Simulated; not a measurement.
**Charge state +1 of V_F in BaLiF3 (Pm-3m)**

One charge state (+1) of a vacancy in BaLiF3 (Pm-3m), run in a cell of 80 host atoms with 1 F taken out.

Main program and level: unnamed code; plane-wave PAW DFT, PBEsol and PBE0 form with 0.372 exact exchange; relaxation and single points of a defect supercell at fixed charge in a uniform background.

Report form: the programs' logs are mostly left out.

### Step 1. Starting point

The cell holds 79 atoms: 16 Ba, 16 Li and 47 F. Cell: a = 11.197 Å, b = 11.197 Å, c = 11.197 Å, α = 60.0°, β = 60.0°, γ = 60.0°. It derives from BaLiF3 (space group Pm-3m). Nearest the centre at fractional (0.500, 0.250, 0.750): Li14 at 1.98 Å, Li53 at 1.98 Å, Ba12 at 2.80 Å, F8 at 2.80 Å, Ba41 at 2.80 Å, F59 at 2.80 Å, F40 at 2.80 Å, Ba52 at 2.80 Å. The cell carries charge +1.

Screening for the image-charge correction: ε∞ = 2.69, ε0 = 15.66, computed on the host (DFPT, PBEsol).

The cell's shortest repeat is 11.2 Å.

### Step 2. Relaxation, PBEsol

Random displacements of about 0.05 Å break the site symmetry at the start, so that the relaxation can reach a distorted minimum if there is one. Forces are taken at the zone centre alone. The cell holds 1 electron fewer than the neutral one, with a uniform background that keeps it neutral on the whole.

The input, qp1.relax/input.yaml:

```yaml
crystal:
  lattice:
    - [0.0, 3.95861044, 3.95861044]
    - [3.95861044, 0.0, 3.95861044]
    - [3.95861044, 3.95861044, 0.0]
  atoms:
    - { symbol: Ba, position: [0.0, 0.0, 0.0] }
    - { symbol: Ba, position: [0.5, 0.5, 0.5] }
    - { symbol: Li, position: [0.25, 0.25, 0.25] }
    - { symbol: Li, position: [0.75, 0.75, 0.75] }
    - { symbol: F, position: [0.0, 0.5, 0.5] }
    - { symbol: F, position: [0.5, 0.0, 0.0] }
    - { symbol: F, position: [0.0, 0.0, 0.5] }
    - { symbol: F, position: [0.5, 0.5, 0.0] }
    - { symbol: F, position: [0.0, 0.5, 0.0] }
    - { symbol: F, position: [0.5, 0.0, 0.5] }
  supercell: [2, 2, 2]
  defects: [{ vacancy: 54 }]
total_charge: 1
basis:
  ecutwfc: 420
  xc_grid: 2
hamiltonian:
  xc: pbesol
kpoints:
  mp_grid: { grid: [1, 1, 1] }
scf:
  occupations: { method: fixed }
  max_iter: 80
output:
  forces: true
  charged_corrections:
    epsilon: 2.69
    static_epsilon: 15.66
    defect_position: [0.5, 0.25, 0.75]
relax:
  f_tol: 0.02
  max_steps: 60
  random_displacement: { amplitude: 0.05, seed: 6331 }
checkpoint:
  write: "../qp1.relax.run"
  compress: false
  write_wavefunctions: true
  write_every: 100000
```

Command:

```
$ dft run input.yaml --threads 32 --pin off --max-ram 131891MiB --backend cuda --events-out ev --progress --plain --runs-dir out
```

Elapsed: 3.5 s, on 1 × NVIDIA GB200 with 32 threads of Arm Neoverse V2, shared host; peak memory 1.3 GiB; 14 s of CPU time.

Step by step:

```tsv
step	energy less that of the first step (eV)	largest force component (eV/Å)
1	0.0000	1.6423
2	-1.0869	0.6920
3	-1.4860	0.1079
4	-1.5195	0.0318
5	-1.5202	0.0028
```

The atoms that moved most (Å, from the sites as typed, ahead of the random displacement, the mean shift of all atoms taken out):

```tsv
atom	dx	dy	dz	length
F76	-0.152	0.001	-0.064	0.165
F58	0.152	0.064	-0.001	0.165
F40	-0.151	0.064	0.001	0.164
F57	0.151	-0.001	-0.064	0.164
F59	0.151	-0.064	0.001	0.164
F8	-0.151	-0.001	0.064	0.164
F56	0.150	0.001	0.064	0.163
F49	-0.150	-0.064	-0.001	0.163
```

The largest force component ends at 0.0028 eV/Å, within the tolerance of 0.02 eV/Å. The energy fell by 1.52 eV, counted from the randomly displaced start.

The atoms nearest to the centre after the run:

```tsv
atom	distance (Å)
Li14	2.120
Li53	2.125
F40	2.643
F8	2.645
F58	2.646
F76	2.647
F56	2.649
F49	2.651
F57	2.651
F59	2.653
```

### Step 3. Single point

The relaxed structure is kept and the sampling changed to a 2×2×2 shifted mesh. This run also reports how far each state near the gap is spread.

The sampling is now a 2×2×2 shifted mesh.

The input, qp1.semi/input.yaml:

```yaml
crystal:
  checkpoint: "../qp1.relax.run"
  host: checkpoint
total_charge: 1
basis:
  ecutwfc: 420
  xc_grid: 2
hamiltonian:
  xc: pbesol
kpoints:
  mp_grid: { grid: [2, 2, 2], shift: [0.5, 0.5, 0.5] }
scf:
  occupations: { method: fixed }
  max_iter: 80
output:
  forces: true
  charged_corrections:
    epsilon: 2.69
    static_epsilon: 15.66
    defect_position: [0.5, 0.25, 0.75]
  eigenvalues: true
  eigenstates: { localisation: true }
checkpoint:
  read: "../qp1.relax.run"
  write: "../qp1.semi.run"
  compress: false
  write_wavefunctions: false
  write_every: 100000
```

The job ended after 3 s (1 × NVIDIA GB200 with 32 threads; peak memory 1.7 GiB; 21 s of CPU time).

Under PBEsol at a 2×2×2 shifted mesh the largest force component on this structure is 0.02 eV/Å.

States next to the filling edge at the first k-point, on the run's own zero (eigenstates.tsv). The participation number counts the atoms that a state is spread over, of 79; bands count from 0.

```tsv
spin	band	energy (eV)	occupation	participation	largest share on	share
both	262	4.856	2.00	41.1	F36	0.04
both	263	4.865	2.00	43.5	F6	0.04
both	264	4.874	2.00	37.2	F45	0.05
both	265	4.911	2.00	36.7	F6	0.05
both	266	4.965	2.00	40.2	F25	0.05
both	267	4.977	2.00	46.3	F36	0.03
both	268	11.566	0.00	26.0	Ba41	0.07
both	269	11.810	0.00	42.7	Ba51	0.04
both	270	12.058	0.00	43.9	Li14	0.05
both	271	12.964	0.00	35.0	Ba11	0.07
both	272	13.017	0.00	32.8	Ba12	0.08
```

Under PBEsol at the first k-point of a 2×2×2 shifted mesh, the highest filled state is spread over 46 of 79 atoms, and the lowest empty one, 6.59 eV above it, is spread over 26 of 79 atoms.

### Step 4. Relaxation, PBE0 form with 0.372 exact exchange

A change of functional changes the forces, most of all where a carrier localises, so the structure is relaxed again under PBE0 form with 0.372 exact exchange.

The sampling is now the zone centre alone.

The input, qp1.hrelax/input.yaml:

```yaml
crystal:
  checkpoint: "../qp1.relax.run"
  host: checkpoint
total_charge: 1
basis:
  ecutwfc: 420
  xc_grid: 2
hamiltonian:
  xc: { preset: pbe0, exx: 0.372 }
kpoints:
  mp_grid: { grid: [1, 1, 1] }
scf:
  occupations: { method: fixed }
  max_iter: 80
output:
  forces: true
  charged_corrections:
    epsilon: 2.69
    static_epsilon: 15.66
    defect_position: [0.5, 0.25, 0.75]
relax:
  f_tol: 0.03
  max_steps: 40
  escape_saddle: false
checkpoint:
  read: "../qp1.relax.run"
  write: "../qp1.hrelax.run"
  compress: false
  write_wavefunctions: true
  write_every: 100000
```

It took 14 s on 1 × NVIDIA GB200 with 32 threads; peak memory 1.9 GiB; 50 s of CPU time.

Step by step:

```tsv
step	energy less that of the first step (eV)	largest force component (eV/Å)
1	0.0000	0.0639
2	0.0004	0.0783
3	-0.0025	0.0314
4	-0.0039	0.0089
```

Relaxation step 2 was tried and not accepted.

The atoms that moved most (Å):

```tsv
atom	dx	dy	dz	length
Li53	-0.020	0.000	0.000	0.020
Li14	0.020	0.000	0.000	0.020
F76	0.011	0.000	-0.005	0.012
F58	-0.011	0.005	0.000	0.012
F57	-0.011	0.000	-0.005	0.012
F40	0.011	0.005	0.000	0.012
F59	-0.011	-0.005	0.000	0.012
F8	0.011	0.000	0.005	0.012
```

The largest force component ends at 0.0089 eV/Å, within the tolerance of 0.03 eV/Å. The energy fell by 0.00 eV.

The atoms nearest to the centre after the run:

```tsv
atom	distance (Å)
Li14	2.139
Li53	2.145
F40	2.647
F8	2.649
F58	2.650
F76	2.651
F56	2.653
F49	2.654
F57	2.655
F59	2.658
```

### Step 5. Single point on the relaxed structure

This run also reports how far each state near the gap is spread.

The input, qp1.hyb/input.yaml:

```yaml
crystal:
  checkpoint: "../qp1.hrelax.run"
  host: checkpoint
total_charge: 1
basis:
  ecutwfc: 420
  xc_grid: 2
hamiltonian:
  xc: { preset: pbe0, exx: 0.372 }
kpoints:
  mp_grid: { grid: [1, 1, 1] }
scf:
  occupations: { method: fixed }
  max_iter: 80
output:
  forces: true
  charged_corrections:
    epsilon: 2.69
    static_epsilon: 15.66
    defect_position: [0.5, 0.25, 0.75]
  eigenvalues: true
  eigenstates: { localisation: true }
checkpoint:
  read: "../qp1.hrelax.run"
  write: "../qp1.hyb.run"
  compress: false
  write_wavefunctions: false
  write_every: 100000
```

Wall time 8.1 s (1 × NVIDIA GB200 with 32 threads); peak memory 2.1 GiB.

Under PBE0 form with 0.372 exact exchange at the zone centre alone, the highest filled state is spread over 47 of 79 atoms, and the lowest empty one, 10.64 eV above it, is spread over 25 of 79 atoms.

From the caveats of place-levels on the PBE0 form with 0.372 exact exchange run of this state at the zone centre alone, each cut to its opening words:

- charge +1: how wide its charge is, is not read beside other atoms or cores, and a band state would take no correction
- charge +1: its only k-point is the zone centre, where a defect's energies can be off by tenths of an eV or more
- charge +1: its alignment with the host at atomic sites is doubtful: the mean over the far sites moves by -0.0613 eV from their farther parts to their nearer, more than [...]
- charge +1: its displacements don't fall off away from the defect: farther atoms stand 0.012 Å off the host's places

### Step 6. Summary of results

| Item | Value |
| --- | --- |
| charge | +1 |
| total moment | none, the run has no spin polarisation |
| energy gained in the first finished relaxation of this state as set up | 1.52 eV, from the randomly displaced start |
| largest displacement from the ideal sites (PBE0 form with 0.372 exact exchange) | 0.16 Å, counted against the far atoms |
| atoms nearest to the centre (PBE0 form with 0.372 exact exchange) | Li 2.14, Li 2.14, F 2.65, F 2.65, F 2.65, F 2.65, F 2.65, F 2.65, F 2.66, F 2.66 Å |
| correction by place-levels, image charge and alignment (PBE0 form with 0.372 exact exchange) | 0.06 eV |
| highest filled state at the first k-point (PBEsol, 2×2×2 shifted mesh) | spread over 46 of 79 atoms |
| lowest empty state at the first k-point (PBEsol, 2×2×2 shifted mesh) | 6.59 eV above it, spread over 26 of 79 atoms |
| highest filled state at the first k-point (PBE0 form with 0.372 exact exchange, zone centre alone) | spread over 47 of 79 atoms |
| lowest empty state at the first k-point (PBE0 form with 0.372 exact exchange, zone centre alone) | 10.64 eV above it, spread over 25 of 79 atoms |

In words: At charge +1 the cell relaxes by 1.52 eV from its start (a figure that depends in part on that start) in its first finished relaxation; after the last one (PBE0 form with 0.372 exact exchange) atoms stand up to 0.16 Å from the ideal sites; at the first k-point (PBEsol, 2×2×2 shifted mesh) the highest filled state is spread over 46 of 79 atoms and the lowest empty one lies 6.59 eV above it. place-levels (PBE0 form with 0.372 exact exchange) holds charge +1 at 0 μB, and puts (+1/0) at 8.61 eV above the valence top, with a gap of 10.93 eV. The energy fell by 1.520 eV from the randomly displaced start; against the sites as typed, F76 ends farthest off, by 0.16 Å, once the mean shift is taken out. Under PBE0 form with 0.372 exact exchange, from the first step to the last the energy fell by 0.004 eV, and the largest move was 0.020 Å (Li53 and 1 other atom alike). Keep in mind (PBE0 form with 0.372 exact exchange results): sampling at the zone centre alone can move energies of charged and open-shell states by tenths of an eV or more in cells of this size; spin–orbit coupling, which can matter with heavy atoms, is left out.

[Logs are printed without paths, hosts, clocks, repeated set-up lines and the standing remarks that a program may print on its own settings, such as how far it seeks lower states.]

[Hosts, paths, dates, database ids (printed as entryN), source tags and the programs' standing remarks are cut or masked in the printed files.]

[A defect's name tells the site on which it was built; relaxed atoms can leave that site.]

[For some hosts the program warned that the k-mesh of the response run may be too coarse for force constants and the static dielectric constant; such warnings are not shown here.]
